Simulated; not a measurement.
Records of electronic-structure calculations.

```cif
data_vse2
_symmetry_space_group_name_H-M 'P 1'
_symmetry_Int_Tables_number 1
_cell_length_a 3.3395
_cell_length_b 3.3395
_cell_length_c 18.2000
_cell_angle_alpha 90.000
_cell_angle_beta 90.000
_cell_angle_gamma 120.000
_cell_volume 175.78
loop_
_atom_site_label
_atom_site_type_symbol
_atom_site_fract_x
_atom_site_fract_y
_atom_site_fract_z
_atom_site_occupancy
Se1 Se 0.33333 0.66667 0.58782 1
Se2 Se 0.33333 0.66667 0.41218 1
V3 V 0.00000 0.00000 0.50000 1
_calc_subject 'Optical response of a layer of VSe2 (model structure)'
_calc_method 'DFT, PBE, plane-wave PAW, default files, scalar-relativistic, independent-particle optical response without local fields (and 2 further levels or steps)'
_calc_program 'unnamed code'
_calc_settings_of_one_run 'response mesh 18×18×1, line width 0.1 eV, cutoff 420 eV, Gaussian occupations, smearing width 0.02 eV, geometry relaxed, collinear spin, starting moments 0 0 2 μB'
_calc_cost '3 runs, 58 s in all on 4 threads of Intel Xeon Platinum 8488C (Sapphire Rapids), shared host (the runs of this entry)'
_calc_notes 'The run is spin-polarised, with a total moment of 1.00 μB a cell (absolute 1.32). Values taken over the cell’s volume include its vacuum. The program’s warnings: optics gap not shown off mesh and stability check not made. Excitons and phonon-assisted transitions are missing, and so are local fields; PBE gaps are as a rule too small, which pulls the onset down and the polarisability up. The magnetic state comes from one start and need not be the lowest.'
_calc_gap_on_the_path '0.221 eV'
_calc_static_polarisability_along_x '11.0 Å'
_calc_onset_0p5_absorbance_or_the_direct_gap_if_higher '0.678 eV'
_calc_strongest_absorbance_peak '3.13 eV'
_calc_peak_absorbance '19.8 %'
```

[Logs are printed without paths, hosts, clocks, repeated set-up lines and the standing remarks that a program may print on its own settings, such as how far it seeks lower states.]

[Hosts, paths, dates, database ids (printed as entryN), source tags and the programs' standing remarks are cut or masked in the printed files.]
